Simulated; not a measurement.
**TiI2 (model structure) sheet: optical absorption**

A sheet has no bulk dielectric constant, so the results for TiI2 (model structure) are given per area. The structure is a model built here, which may or may not match a known phase.

Main program and level: unnamed code; DFT, PBE, plane-wave PAW, default files, scalar-relativistic, independent-particle optical response without local fields.

## 1. Starting point

The cell holds 3 atoms: 2 I and 1 Ti. Cell: a = 3.939 Å, b = 3.939 Å, c = 30.847 Å, α = 90.0°, β = 90.0°, γ = 120.0°. All Br replaced by I in a single layer of TiBr2. Vacuum lies along c. The height across the vacuum is the one that the program set for its solve, not the one typed.

## 2. Relaxation

The structure was built or cut out here, so it is relaxed before any spectrum is computed.

This step: DFT, PBE, plane-wave PAW, default files, scalar-relativistic, relaxation.

File input.yaml:

```yaml
crystal:
  lattice:
    - [3.9392795, 0.0, 0.0]
    - [-1.96963975, 3.41151612, 0.0]
    - [0.0, 0.0, 19.246]
  atoms:
    - { symbol: I, position: [0.0, 0.0, 0.59153936] }
    - { symbol: I, position: [0.66666667, 0.33333333, 0.40846064] }
    - { symbol: Ti, position: [0.33333333, 0.66666667, 0.5] }
  periodic: [true, true, false]
kpoints:
  mp_grid: { grid: [8, 8, 1] }
scf:
  occupations: { method: fermi_dirac, width: 0.05 }
hamiltonian:
  xc: pbe
  pseudopotentials: { kind: paw }
output:
  forces: true
  stress: true
relax:
  f_tol: 0.02
  max_steps: 50
  cell: {}
```

Run with:

```
$ dft run input.yaml --threads 4 --pin off --max-ram 8192MiB --backend cpu --events-out ev --progress --plain --runs-dir out
```

Numbers of over 12 decimals in the logs are rounded to 6 here.

Log:

```text
Warning: crystal.periodic: the lattice vector that does not repeat stood 0.000° off the slab's normal, 19.246 Å along it as the deck builds it. The run solves the slab on a vector along the normal, 30.847 Å long, with every atom where it was (on the deck's vector they left 15.72 Å outside them, and the widest stretch free of ions among them is 1.76 Å). A fractional position that the run reports is one of the run's ce [...]
crystal.periodic: the lattice vector that does not repeat stood 0.000° off the slab's normal, 19.246 Å along it as the deck builds it. The run solves the slab on a vector along the normal, 30.847 Å long, with every atom where it was (on the deck's vector they left 15.72 Å outside them, and the widest stretch free of ions among them is 1.76 Å). A fractional position that the run reports is one of the run's cell, which [...]
Engine: dft, x86_64-unknown-linux-gnu
Pseudopotentials: kind: paw
Pseudopotential: I, paw, valence charge 17, recommended cutoff 420 eV (normal), I.paw
Pseudopotential: Ti, paw, valence charge 12, recommended cutoff 420 eV (normal), Ti.paw
Functional definition: PBE
  parameter kappa = 0.804
  parameter beta = 0.066725
  exchange = pbe_x(kappa = kappa, mu = beta*pi^2/3)
  correlation = pbe_c(beta = beta)
Crystal: 3 atoms, lattice volume = 414.551 Å³
Basis set: ecut = 420 eV, 8203 PW (Γ), exchange–correlation on 54×54×432 points (8 copies of the dense FFT grid, shifted against one another)
Bands: 28, of which v1, the nominal top of the filled ones, is band 23 counted from 1 (22 counted from 0)
Symmetry: 12 space group operations
Space group: P-3m1 (ITA 164), of the structure as read, at distance tolerance 7.5e-5 Å
k-points: 10 of 64
Non-local potential: I, projectors of the file, l = 0: 2, l = 1: 2, l = 2: 2, l = 3: 2
Non-local potential: Ti, projectors of the file, l = 0: 3, l = 1: 2, l = 2: 3, l = 3: 1
PAW form: soft (Blöchl's): semilocal exchange-correlation on the pseudo side does not see the compensation charge
PAW one-centre angular grid: I, 590 points (default); XC on 64 Gauss nodes
PAW one-centre angular grid: Ti, 590 points (default); XC on 64 Gauss nodes
Initial density: superposition of atomic densities (neutral atoms: chi_scale 0, normalization atom), corrected by the library's trained network
Initial wavefunctions: pseudopotential atomic-orbital guess
Functional: x = pbe(κ = 0.804, μ = 0.219515), c = pbe(β = 0.066725)
SCF iter   1: F=—  HF=-17527.288726 eV  |F-HF|=—  |Δ(HF+E_count)|=         —  Δρ=1.71e-3  dr2=4.46e-2  ethr=1.77e-3  ⟨swp⟩=14.7  Hψ=1900  notcnv=0
preconditioner: auto → LDOS  [metal: Δε(μ)=0.079 eV  Ē_g=7.395 eV  σ=0.050 eV  W_gap=0.38  n_scr=48 (ndim 8)  ℏωp=7.7 eV  f_vac=0.756  D(μ)=4.12/eV (n_scr^D=12)  β→1.0]
SCF iter   2: F=—  HF=-17527.284353 eV  |F-HF|=—  |Δ(HF+E_count)|=   4.37e-3  Δρ=1.32e-3  dr2=1.14e-2  ethr=9.70e-5  ⟨swp⟩=5.1  Hψ=803  notcnv=0
SCF iter   3: F=—  HF=-17527.281987 eV  |F-HF|=—  |Δ(HF+E_count)|=   2.37e-3  Δρ=5.62e-4  dr2=2.42e-3  ethr=2.48e-5  ⟨swp⟩=2.9  Hψ=626  notcnv=0
SCF iter   4: F=—  HF=-17527.281584 eV  |F-HF|=—  |Δ(HF+E_count)|=   4.03e-4  Δρ=1.63e-4  dr2=2.34e-4  ethr=5.25e-6  ⟨swp⟩=3.7  Hψ=627  notcnv=0
SCF iter   5: F=—  HF=-17527.281579 eV  |F-HF|=—  |Δ(HF+E_count)|=   4.76e-6  Δρ=6.32e-5  dr2=3.20e-5  ethr=5.10e-7  ⟨swp⟩=2.8  Hψ=370  notcnv=0
SCF iter   6: F=—  HF=-17527.281655 eV  |F-HF|=—  |Δ(HF+E_count)|=   7.60e-5  Δρ=1.73e-5  dr2=9.57e-7  ethr=6.95e-8  ⟨swp⟩=3.4  Hψ=519  notcnv=0
SCF iter   7: F=-17527.281656 eV  HF=-17527.281656 eV  |F-HF|=9.88e-8  |Δ(HF+E_count)|=   4.03e-7  Δρ=4.79e-6  dr2=5.88e-8  ethr=2.17e-10  ⟨swp⟩=4.9  Hψ=1523  notcnv=0
SCF 1 converged in 7 iterations: F = -17527.281656 eV  dr2 = 5.88e-8
  greatest PAW one-centre occupation: 0.999 electrons in one spin orbital (limit 2), on the I atom at site 1 (counted from 0), in its partial waves of l = 2
relax step   1: F+E_penalty+E_count = -17527.28165588 eV  Δ(F+E_penalty+E_count) = +0.000e0 eV  max|allowed force component| = 2.244e-1 eV/Å  Δτ_max = 0.0000 Å  P = -1.307 N/m  Ω = 414.551 Å³  fix = [c, alpha, beta]  reactions: c +0.000 N/m  (7 SCF iters, dr2 threshold 1.00e-7 eV, accepted)
Crystal: 3 atoms, lattice volume = 406.862 Å³
Basis set: ecut = 420 eV, 8059 PW (Γ), exchange–correlation on 54×54×432 points (8 copies of the dense FFT grid, shifted against one another)
Initial density: handed on by an earlier stage of this run
Initial wavefunctions: those handed on with the density
iter 1 solved again at ethr=8.91e-5 eV; its pass at ethr=3.10e-3 eV (dr2=4.10e-2 eV) is discarded
SCF iter   1: F=—  HF=-17527.303304 eV  |F-HF|=—  |Δ(HF+E_count)|=         —  Δρ=1.95e-3  dr2=4.13e-2  ethr=8.91e-5  ⟨swp⟩=2.4  Hψ=2033  notcnv=0
preconditioner: auto → LDOS  [metal: Δε(μ)=0.065 eV  Ē_g=7.541 eV  σ=0.050 eV  W_gap=0.31  n_scr=36 (ndim 8)  ℏωp=7.8 eV  f_vac=0.760  D(μ)=3.98/eV (n_scr^D=12)  β→1.0]
SCF iter   2: F=—  HF=-17527.298256 eV  |F-HF|=—  |Δ(HF+E_count)|=   5.05e-3  Δρ=1.06e-3  dr2=5.23e-3  ethr=8.91e-5  ⟨swp⟩=3.1  Hψ=453  notcnv=0
SCF iter   3: F=—  HF=-17527.297630 eV  |F-HF|=—  |Δ(HF+E_count)|=   6.26e-4  Δρ=5.60e-4  dr2=3.00e-3  ethr=1.14e-5  ⟨swp⟩=3.0  Hψ=633  notcnv=0
SCF iter   4: F=—  HF=-17527.297211 eV  |F-HF|=—  |Δ(HF+E_count)|=   4.19e-4  Δρ=2.13e-4  dr2=4.81e-4  ethr=6.53e-6  ⟨swp⟩=3.0  Hψ=608  notcnv=0
SCF iter   5: F=—  HF=-17527.297173 eV  |F-HF|=—  |Δ(HF+E_count)|=   3.81e-5  Δρ=9.06e-5  dr2=4.82e-5  ethr=1.05e-6  ⟨swp⟩=2.7  Hψ=309  notcnv=0
SCF iter   6: F=—  HF=-17527.297253 eV  |F-HF|=—  |Δ(HF+E_count)|=   8.01e-5  Δρ=1.94e-5  dr2=1.30e-6  ethr=1.05e-7  ⟨swp⟩=3.1  Hψ=442  notcnv=0
SCF iter   7: F=-17527.297254 eV  HF=-17527.297254 eV  |F-HF|=2.32e-7  |Δ(HF+E_count)|=   1.05e-6  Δρ=5.85e-6  dr2=8.89e-8  ethr=6.52e-10  ⟨swp⟩=7.7  Hψ=1280  notcnv=0
SCF 2 converged in 7 iterations: F = -17527.297254 eV  dr2 = 8.89e-8
relax step   2: F+E_penalty+E_count = -17527.29725445 eV  Δ(F+E_penalty+E_count) = -1.560e-2 eV  max|allowed force component| = 1.569e-1 eV/Å  Δτ_max = 0.0481 Å  P = -0.150 N/m  Ω = 406.862 Å³  energy of the carried Pulay correction = +1.812e-4 eV  fix = [c, alpha, beta]  reactions: c -0.000 N/m  (7 SCF iters, dr2 threshold 3.00e-7 eV, accepted)
Crystal: 3 atoms, lattice volume = 401.858 Å³
Basis set: ecut = 420 eV, 7951 PW (Γ), exchange–correlation on 54×54×432 points (8 copies of the dense FFT grid, shifted against one another)
iter 1 solved again at ethr=4.11e-6 eV; its pass at ethr=3.10e-3 eV (dr2=1.89e-3 eV) is discarded
SCF iter   1: F=—  HF=-17527.305129 eV  |F-HF|=—  |Δ(HF+E_count)|=         —  Δρ=8.65e-4  dr2=1.94e-3  ethr=4.11e-6  ⟨swp⟩=3.0  Hψ=2216  notcnv=0
preconditioner: auto → LDOS  [metal: Δε(μ)=0.080 eV  Ē_g=7.601 eV  σ=0.050 eV  W_gap=0.38  n_scr=36 (ndim 8)  ℏωp=7.9 eV  f_vac=0.757  D(μ)=3.94/eV (n_scr^D=12)  β→1.0]
SCF iter   2: F=—  HF=-17527.304988 eV  |F-HF|=—  |Δ(HF+E_count)|=   1.41e-4  Δρ=1.93e-4  dr2=2.54e-4  ethr=4.11e-6  ⟨swp⟩=2.0  Hψ=310  notcnv=0
SCF iter   3: F=—  HF=-17527.305091 eV  |F-HF|=—  |Δ(HF+E_count)|=   1.03e-4  Δρ=7.29e-5  dr2=2.88e-5  ethr=5.51e-7  ⟨swp⟩=2.7  Hψ=360  notcnv=0
SCF iter   4: F=—  HF=-17527.305098 eV  |F-HF|=—  |Δ(HF+E_count)|=   6.90e-6  Δρ=5.11e-5  dr2=5.06e-6  ethr=6.27e-8  ⟨swp⟩=3.0  Hψ=433  notcnv=0
SCF iter   5: F=—  HF=-17527.305097 eV  |F-HF|=—  |Δ(HF+E_count)|=   6.74e-7  Δρ=9.91e-6  dr2=3.36e-7  ethr=1.10e-8  ⟨swp⟩=2.3  Hψ=437  notcnv=0
SCF iter   6: F=-17527.305097 eV  HF=-17527.305097 eV  |F-HF|=9.99e-9  |Δ(HF+E_count)|=   1.76e-7  Δρ=2.29e-6  dr2=3.62e-8  ethr=6.52e-10  ⟨swp⟩=6.8  Hψ=1146  notcnv=0
SCF 3 converged in 6 iterations: F = -17527.305097 eV  dr2 = 3.62e-8
relax step   3: F+E_penalty+E_count = -17527.30509725 eV  Δ(F+E_penalty+E_count) = -7.843e-3 eV  max|allowed force component| = 2.660e-2 eV/Å  Δτ_max = 0.0323 Å  P = -0.207 N/m  Ω = 401.858 Å³  energy of the carried Pulay correction = +3.010e-4 eV  fix = [c, alpha, beta]  reactions: c -0.000 N/m  (6 SCF iters, dr2 threshold 3.00e-7 eV, accepted)
[...]
relax step   4: F+E_penalty+E_count = -17527.30679988 eV  Δ(F+E_penalty+E_count) = -1.703e-3 eV  max|allowed force component| = 3.128e-3 eV/Å  Δτ_max = 0.0169 Å  P = -0.011 N/m  Ω = 396.574 Å³  energy of the carried Pulay correction = +4.291e-4 eV  fix = [c, alpha, beta]  reactions: c -0.000 N/m  (7 SCF iters, dr2 threshold 5.83e-8 eV, accepted)
Initial wavefunctions: pseudopotential atomic-orbital guess (no wavefunctions were taken with the density)
iter 1 solved again at ethr=3.53e-7 eV; its pass at ethr=3.10e-3 eV (dr2=1.62e-4 eV) is discarded
SCF iter   1: F=—  HF=-17527.306237 eV  |F-HF|=—  |Δ(HF+E_count)|=         —  Δρ=1.77e-5  dr2=1.96e-7  ethr=3.53e-7  ⟨swp⟩=6.2  Hψ=3114  notcnv=0
eigensolver tolerance schedule: the retry pair's looser diagonalisation over-reported the residual by 827.85 of it (diagonalisation noise at 0.10 of the residual, at the tolerance the schedule requests for it); recorded, not acted on — ethr = c·dr2/N_el stays at c = 1.0e-1
preconditioner: auto → LDOS  [metal: Δε(μ)=0.072 eV  Ē_g=7.592 eV  σ=0.050 eV  W_gap=0.35  n_scr=36 (ndim 8)  ℏωp=7.9 eV  f_vac=0.756  D(μ)=3.97/eV (n_scr^D=12)  β→1.0]
SCF iter   2: F=—  HF=-17527.306312 eV  |F-HF|=—  |Δ(HF+E_count)|=   7.58e-5  Δρ=5.41e-6  dr2=7.86e-8  ethr=4.26e-10  ⟨swp⟩=3.9  Hψ=676  notcnv=0
SCF iter   3: F=—  HF=-17527.306312 eV  |F-HF|=—  |Δ(HF+E_count)|=   5.00e-8  Δρ=1.44e-6  dr2=1.11e-8  ethr=1.71e-10  ⟨swp⟩=3.0  Hψ=579  notcnv=0
SCF iter   4: F=—  HF=-17527.306312 eV  |F-HF|=—  |Δ(HF+E_count)|=   1.21e-8  Δρ=7.03e-7  dr2=2.15e-9  ethr=2.42e-11  ⟨swp⟩=4.0  Hψ=704  notcnv=0
SCF iter   5: F=—  HF=-17527.306312 eV  |F-HF|=—  |Δ(HF+E_count)|=   7.10e-9  Δρ=3.91e-7  dr2=7.56e-10  ethr=4.67e-12  ⟨swp⟩=3.0  Hψ=396  notcnv=0
SCF iter   6: F=—  HF=-17527.306312 eV  |F-HF|=—  |Δ(HF+E_count)|=   1.19e-9  Δρ=1.34e-7  dr2=1.00e-10  ethr=1.64e-12  ⟨swp⟩=3.6  Hψ=580  notcnv=0
SCF iter   7: F=-17527.306312 eV  HF=-17527.306312 eV  |F-HF|=1.89e-10  |Δ(HF+E_count)|=  7.97e-10  Δρ=2.32e-8  dr2=3.47e-12  ethr=1.00e-12  ⟨swp⟩=9.1  Hψ=1820  notcnv=0
SCF 5 converged in 7 iterations: F = -17527.306312 eV  dr2 = 3.47e-12
relax step   5: F+E_penalty+E_count = -17527.30631231 eV  Δ(F+E_penalty+E_count) = +4.876e-4 eV  max|allowed force component| = 3.039e-3 eV/Å  Δτ_max = 0.0000 Å  P = -0.008 N/m  Ω = 396.574 Å³  fix = [c, alpha, beta]  reactions: c -0.000 N/m  stress off target by 8.16e-3 N/m on what of the cell is left free  SCF on the basis re-selected at this cell (its energy is not comparable with the rows above)  (7 SCF iters)
basis re-selected at this cell: Δ(F+E_penalty+E_count) = +4.876e-4 eV, ΔP = +0.003 N/m vs the last step (what re-selecting the basis moved, of the pressure what is left beyond the Pulay correction that the steps carried, after the strain that the cell walked since its last selection, with what the two solves' SCF thresholds leave and, on support functions, any second-order correction that the steps lacked; it is no m [...]
SCF converged after 7 iterations
Free energy (F): -17527.306312 eV
Harris-Foulkes:  -17527.306312 eV  (|F-HF|=1.89e-10)
Internal energy: -17527.274392 eV  (E = F + TS)
E sigma→0 (E₀):  -17527.290352 eV
Entropy (-TS):   -0.031920 eV (-10.640 meV/atom)
Fermi energy:    -3.499814 eV
--- Per-component energies (eV) ---
  E_band       = -1520.963099
  E_kinetic    = 649.890972
  E_local      = -92021.175117  (includes V_loc(G=0)·N_el)
  E_nonlocal   = -170.293693
  E_hartree    = 45702.595478
  E_xc         = -352.921461
  E_vxc        = -378.355862  (∫ρ·V_xc dr)
  E_paw        = -10681.696319  (= ΣΔE_a)
  E_vpaw       = -1006.220702  (= ΣTr[D̂ρ^β])
  E_aug_tail   = 0.000104  (compensation charges beyond the density's cutoff)
  E_ewald      = 39346.325645
  E_smearing   = -0.031920  (= −TS)
  E_closure    = -0.000000  (closes the sum)
  Σ components = -17527.306312   (vs F -17527.306312, Δ=0.00e0)
--- Forces (eV/Å), atoms counted from 1 ---
  atom   1  I      0.00000000     0.00000000    -0.00303905
  atom   2  I      0.00000000    -0.00000000     0.00303905
  atom   3  Ti     0.00000000     0.00000000     0.00000000
  max |Σ_I F_I| component: 8.67e-19 eV/Å
--- 2D stress c σ (N/m, compression-positive) ---
       -0.008160       0.000000       0.000000
        0.000000      -0.008160       0.000000
        0.000000       0.000000      -0.000000
  P = ½ c Tr σ = -0.0082 N/m
--- Relaxed structure (4 steps of the walk, 4 accepted, 1 SCFs on fresh bases) ---
  F+E_penalty+E_count = -17527.30631231 eV   max|allowed force component| = 3.039e-3 eV/Å   (the final SCF, on the basis selected at the relaxed cell)
  cell:  # Å, volume = 396.5741 Å³
    - [3.852919, 0, 0]
    - [-1.926460, 3.336726, 0]
    - [0, 0, 30.84706609024]
  atoms:
    - { symbol: I, position: [0, 0, 0.369107] }
    - { symbol: I, position: [0.666667, 0.333333, 0.254810] }
    - { symbol: Ti, position: [0.333333, 0.666667, 0.311958] }
```

Wall time 8.3 s (4 threads of Intel Xeon Platinum 8488C (Sapphire Rapids), shared host); peak memory 0.89 GiB.

With the open boundary the program solves in a cell lengthened to 30.8 Å along the normal; volumes below are of that cell.

Step by step:

```
step  energy less that of the first step (eV)  largest force component (eV/Å)  volume (Å³)
   1                                   0.0000                          0.2244       414.55
   2                                  -0.0156                          0.1569       406.86
   3                                  -0.0234                          0.0266       401.86
   4                                  -0.0251                          0.0031       396.57
  5*                                  -0.0247                          0.0030       396.57
```

Relaxation steps marked * repeat the geometry before them on a plane-wave basis chosen anew for their cell, so energy and pressure can jump there.

Forces are held to the 12 operations that the run works with; a distortion that breaks them can't arise in this run.

```
cell as run  before  after  change
      a (Å)   3.939  3.853  -2.2 %
      b (Å)   3.939  3.853  -2.2 %
```

The relaxed structure:

```cif
data_structure
_symmetry_space_group_name_H-M 'P 1'
_symmetry_Int_Tables_number 1
_cell_length_a 3.8529
_cell_length_b 3.8529
_cell_length_c 30.8471
_cell_angle_alpha 90.000
_cell_angle_beta 90.000
_cell_angle_gamma 120.000
_cell_volume 396.57
loop_
_atom_site_label
_atom_site_type_symbol
_atom_site_fract_x
_atom_site_fract_y
_atom_site_fract_z
_atom_site_occupancy
I1 I 0.00000 0.00000 0.36911 1
I2 I 0.66667 0.33333 0.25481 1
Ti3 Ti 0.33333 0.66667 0.31196 1
```

The relaxation ends with a largest force component of 0.0030 eV/Å.

## 3. Ground state and bands

The self-consistent density comes first; it also tells whether there is a gap, which decides the occupations and the need for a Drude term.

This step: DFT, PBE, plane-wave PAW, default files, scalar-relativistic, ground state.

The cell differs from the one that the last finished run ended in (c 30.847 → 18.530 Å).

File input.yaml:

```yaml
crystal:
  lattice:
    - [3.8529192604, 0.0, 0.0]
    - [-1.9264596302, 3.3367259583, 0.0]
    - [0.0, 0.0, 18.53]
  atoms:
    - { symbol: I, position: [0.0, 0.0, 0.5951351684] }
    - { symbol: I, position: [0.6666666667, 0.3333333333, 0.4048648316] }
    - { symbol: Ti, position: [0.3333333333, 0.6666666667, 0.5] }
kpoints:
  mp_grid: { grid: [8, 8, 1] }
  band_path:
    path:
      - [0.0, 0.0, 0.0]
      - [0.5, 0.0, 0.0]
      - [0.33333333, 0.33333333, 0.0]
      - [0.0, 0.0, 0.0]
    npoints: 20
scf:
  occupations: { method: fermi_dirac, width: 0.05 }
  n_extra_bands: 7
hamiltonian:
  xc: pbe
  pseudopotentials: { kind: paw }
output:
  forces: true
  stress: true
  populations: true
  write_bands: true
```

Log:

```text
[...]
Crystal: 3 atoms, lattice volume = 238.224 Å³
Basis set: ecut = 420 eV, 4669 PW (Γ), exchange–correlation on 54×54×250 points (8 copies of the dense FFT grid, shifted against one another)
Bands: 30, of which v1, the nominal top of the filled ones, is band 23 counted from 1 (22 counted from 0)
Symmetry: 12 space group operations
[...]
k-points: 10 of 64
[...]
SCF iter   1: F=—  HF=-17527.313235 eV  |F-HF|=—  |Δ(HF+E_count)|=         —  Δρ=2.01e-3  dr2=4.27e-2  ethr=1.77e-3  ⟨swp⟩=11.1  Hψ=1753  notcnv=0
[...]
SCF iter   7: F=-17527.306313 eV  HF=-17527.306313 eV  |F-HF|=2.41e-8  |Δ(HF+E_count)|=   3.39e-7  Δρ=5.82e-6  dr2=4.01e-8  ethr=2.17e-10  ⟨swp⟩=8.3  Hψ=1613  notcnv=0
SCF 1 converged in 7 iterations: F = -17527.306313 eV  dr2 = 4.01e-8
[...]
NSCF: frozen V_eff on 61 k-points
SCF converged after 7 iterations
Free energy (F): -17527.306313 eV
[...]
Internal energy: -17527.274393 eV  (E = F + TS)
E sigma→0 (E₀):  -17527.290353 eV
Entropy (-TS):   -0.031920 eV (-10.640 meV/atom)
Fermi energy:    1.610343 eV
[...]
--- Forces (eV/Å), atoms counted from 1 ---
  atom   1  I      0.00000000     0.00000000    -0.00304396
  atom   2  I     -0.00000000    -0.00000000     0.00304396
  atom   3  Ti     0.00000000     0.00000000     0.00000000
  max |Σ_I F_I| component: 8.67e-19 eV/Å
--- Stress (GPa, compression-positive) ---
       -0.004457       0.000000       0.000000
        0.000000      -0.004457      -0.000000
        0.000000      -0.000000      -0.007191
  P = ⅓ Tr σ = -0.0054 GPa (-0.054 kbar)
--- Band table (eV; the first three rows and the last of 10) ---
  k-point 0: bands = [... 19 lower, -1.7413, -0.5254, -0.5254, 1.3858, 1.4632, 1.4632, 3.0090, 3.0090, ... 3 higher]
  k-point 1: bands = [... 19 lower, -1.7785, -1.4410, -0.8125, 1.3316, 1.6729, 1.6847, 2.6863, 2.9589, ... 3 higher]
  k-point 2: bands = [... 19 lower, -2.0054, -1.8916, -1.3039, 1.0562, 1.9909, 1.9978, 2.7092, 2.9727, ... 3 higher]
  k-point 9: bands = [... 19 lower, -2.9939, -2.5962, -2.5495, 1.6446, 2.1144, 2.1867, 2.8162, 3.2090, ... 3 higher]
--- Löwdin populations: 3 sites ---
  site symbol       q [e]
     0      I     17.1083
     1      I     17.1083
     2     Ti     11.5578
  spilling = 0.004903 (of n_electrons = 46.000000)
```

Wall time 2.4 s (4 threads); peak memory 0.74 GiB; 8.6 s of CPU time.

This step gave:

- free energy: -17527.3063 eV
- Fermi energy: 1.610 eV
- electrons: 46
- symmetry operations: 12
- gap on the path: 0 eV

There are states at the Fermi level within the smearing, so the occupations stay smeared and the carriers get a Drude term.

Electronic bands along the path, in eV, zero at the Fermi level; # counts the bands kept:

```
  point     #4     #5     #6     #7     #8     #9   #10   #11
      Γ  -3.35  -2.14  -2.14  -0.22  -0.15  -0.15  1.40  1.40
halfway  -3.62  -3.50  -2.91  -0.55   0.38   0.39  1.10  1.36
      M  -4.21  -3.74  -3.35  -0.91   0.64   0.87  1.52  1.82
halfway  -4.22  -4.20  -4.12  -0.35   0.59   0.73  1.21  1.74
      K  -4.80  -4.17  -4.17   0.37   0.37   0.41  1.39  1.39
halfway  -3.78  -3.71  -3.38  -0.15  -0.04   0.66  1.01  1.41
      Γ  -3.35  -2.14  -2.14  -0.22  -0.15  -0.15  1.40  1.40
```

(Continued in part 2 of 2.)

[Logs are printed without paths, hosts, clocks, repeated set-up lines and the standing remarks that a program may print on its own settings, such as how far it seeks lower states.]

[Hosts, paths, dates, database ids (printed as entryN), source tags and the programs' standing remarks are cut or masked in the printed files.]
